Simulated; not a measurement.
## Do the potentials matter for GW? GeS (Pnma) at Γ

Aim: G0W0 levels of GeS (Pnma) at Γ with PAW set soft_1, hard PAW, norm-conserving and all-electron data.

Main program and level: unnamed code; G0W0 on PBE, plane waves, several kinds of atomic data.

This is a report of a sequence of runs, with most program output left out.

### Step 1. The structure

It takes space group Pnma (No. 62, orthorhombic). The conventional cell has a = 10.481 Å, b = 3.646 Å, c = 4.299 Å, α = 90.00°, β = 90.00°, γ = 90.00°. Nearest to Ge lie 3 S at 2.44 to 2.45 Å. Nearest to S lie 3 Ge at 2.44 to 2.45 Å. Farther neighbours and most contacts between anions are not listed.

The cell and positions come from the Crystallography Open Database and are kept as given unless a step says otherwise.

### Step 2. PAW set soft_1 data

G0W0 replaces the xc potential by the self-energy, built once from these orbitals. Only a window of levels is corrected, while the sums run over the empty bands that the input names. This step takes PAW set soft_1 files.

This step: G0W0 on PBE, plane waves, PAW; PAW set soft_1.

File input.yaml:

```yaml
crystal:
  lattice:
    - [10.481, 0.0, 0.0]
    - [0.0, 3.646, 0.0]
    - [0.0, 0.0, 4.299]
  atoms:
    - { symbol: Ge, position: [0.1221, 0.25, 0.1277] }
    - { symbol: Ge, position: [0.3779, 0.75, 0.6277] }
    - { symbol: Ge, position: [0.6221, 0.25, 0.3723] }
    - { symbol: Ge, position: [0.8779, 0.75, 0.8723] }
    - { symbol: S, position: [0.8495, 0.25, 0.5023] }
    - { symbol: S, position: [0.6505, 0.75, 0.0023] }
    - { symbol: S, position: [0.3495, 0.25, 0.9977] }
    - { symbol: S, position: [0.1505, 0.75, 0.4977] }
kpoints:
  mp_grid: { grid: [2, 4, 2] }
hamiltonian:
  xc: pbe
  pseudopotentials: { kind: paw, paw: { folder: soft_1 } }
scf:
  occupations: { method: fixed }
gw:
  n_empty_bands: 685
  ecut_chi: 150.0
  qp_bands: [v6, c3]
  qp_kpoints: [[0, 0, 0]]
  screening: { model: contour_deformation }
```

Started as:

```sh
$ dft run input.yaml --threads 3 --pin off --max-ram 92160MiB --backend cuda --events-out ev --progress --plain --runs-dir out --devices 1 --max-vram 13GiB
```

It took 22 s on 1 × NVIDIA H100 80GB HBM3 (shared by 6 runs) with 3 threads of AMD EPYC 7R13 (Zen 3), shared host; peak memory 1.9 GiB.

This step gave:

| Property | Result |
| --- | --- |
| bands summed | 725 |
| RPA ε∞ on this mesh (eigenvalues) | 11.12, 12.10, 16.34 |
| plane waves in the screening matrix | 695 |
| q-points in the mesh | 16 |
| least direct G0W0 gap on the computed points | 1.569 eV |

### Step 3. Hard PAW data

This step: G0W0 on PBE, plane waves, PAW.

Edit input.yaml of step 2 so:

```diff
@@ -18,3 +18,3 @@
   xc: pbe
-  pseudopotentials: { kind: paw, paw: { folder: soft_1 } }
+  pseudopotentials: { kind: paw, source: dft }
 scf:
```

Elapsed: 35 s, on 1 × NVIDIA H100 80GB HBM3 (shared by 6 runs) with 3 threads; peak memory 2.9 GiB.

Numbers from this step:

* bands summed: 725
* RPA ε∞ on this mesh (eigenvalues): 11.12, 12.10, 16.33
* plane waves in the screening matrix: 695
* q-points in the mesh: 16
* least direct G0W0 gap on the computed points: 1.555 eV

### Step 4. Norm-conserving data

This step: G0W0 on PBE, plane waves, norm-conserving pseudopotentials.

Edit input.yaml of step 3 so:

```diff
@@ -18,3 +18,3 @@
   xc: pbe
-  pseudopotentials: { kind: paw, source: dft }
+  pseudopotentials: { kind: nc }
 scf:
```

Wall time 36 s (1 × NVIDIA H100 80GB HBM3 (shared by 6 runs) with 3 threads); peak memory 3.6 GiB.

Numbers from this step:

```
bands summed                                 : 725
RPA ε∞ on this mesh (eigenvalues)            : 11.14, 12.13, 16.42
plane waves in the screening matrix          : 695
least direct G0W0 gap on the computed points : 1.545 eV
```

### Step 5. All-electron data

This step: G0W0 on PBE, plane waves, all-electron datasets made for the crystal.

Edit input.yaml of step 4 so:

```diff
@@ -18,3 +18,3 @@
   xc: pbe
-  pseudopotentials: { kind: nc }
+  pseudopotentials: { kind: all_electron }
 scf:
```

The job ended after 4.7 min (1 × NVIDIA H100 80GB HBM3 (shared by 6 runs) with 3 threads; peak memory 13 GiB).

This step gave:

```
bands summed                                 : 781
RPA ε∞ on this mesh (eigenvalues)            : 11.12, 12.10, 16.31
plane waves in the screening matrix          : 695
least direct G0W0 gap on the computed points : 1.576 eV
```

### Step 6. The levels at Γ

PBE levels at Γ, in eV from the top filled level at Γ, which need not be the valence top:

```tsv
band	PAW set soft_1	hard PAW	norm-conserving	all-electron
v6	-2.209	-2.211	-2.206	-2.208
v5	-2.065	-2.066	-2.065	-2.064
v4	-1.663	-1.665	-1.659	-1.662
v3	-0.852	-0.852	-0.852	-0.851
v2	-0.841	-0.842	-0.843	-0.841
v1	0.000	0.000	0.000	0.000
c1	1.126	1.126	1.120	1.128
c2	2.577	2.577	2.582	2.580
c3	2.785	2.785	2.795	2.789
```

G0W0 levels at Γ, in eV from the top filled level at Γ, which need not be the valence top:

```tsv
band	PAW set soft_1	hard PAW	norm-conserving	all-electron
v6	-2.298	-2.305	-2.303	-2.302
v5	-2.154	-2.160	-2.163	-2.159
v4	-1.738	-1.744	-1.741	-1.744
v3	-0.920	-0.921	-0.921	-0.916
v2	-0.913	-0.917	-0.921	-0.916
v1	0.000	0.000	0.000	0.000
c1	1.569	1.555	1.545	1.575
c2	3.029	3.014	3.015	3.030
c3	3.288	3.274	3.280	3.290
```

Times are wall times on 1 × NVIDIA H100 80GB HBM3 (shared by 6 runs) with 3 threads of AMD EPYC 7R13 (Zen 3), shared host, good to a factor of about two.

```tsv
data	cutoff (eV)	plane waves	electrons	time	host memory (GiB)
PAW set soft_1	420	3225	80.0	22 s	1.9
hard PAW	820	8781	80.0	35 s	2.9
norm-conserving	1061	12879	80.0	36 s	3.6
all-electron	2805	55485	192.0	4.7 min	13
```

### Step 7. Outcome

```
PAW set soft_1  : direct gap at Γ 1.57 eV (start 1.13 eV)
hard PAW        : direct gap at Γ 1.55 eV (start 1.13 eV)
norm-conserving : direct gap at Γ 1.55 eV (start 1.12 eV)
all-electron    : direct gap at Γ 1.58 eV (start 1.13 eV)
settings        : 2×4×2 mesh, 685 empty bands, screening to 150 eV
```

**Reading.** Against the all-electron run, the direct G0W0 gap at Γ differs by −0.01 eV (PAW set soft_1), −0.02 eV (hard PAW) and −0.03 eV (norm-conserving), and the starting gap by −0.002, −0.002 and −0.01 eV. The largest difference in any level is −0.03 eV, for c1 on norm-conserving data. All runs share mesh, empty bands and screening cutoff, which are modest; harder data converge more slowly in bands, so part of the differences is basis error. The many-body steps are scalar-relativistic: spin-orbit coupling is not in them.

[Paths, hosts, dates, memory and timing lines, banners, echoed tables and standing remarks are left out of the program output.]

[Logs are printed without paths, hosts, clocks, repeated set-up lines and the standing remarks that a program may print on its own settings, such as how far it seeks lower states.]

[Runs of the session that timed out or met a known fault of the program may be left out.]

[Cells called generated may have been cut or substituted from an entry of the Crystallography Open Database or the Materials Project.]

[Hosts, paths, dates, database ids (printed as entryN), source tags and the programs' standing remarks are cut or masked in the printed files.]
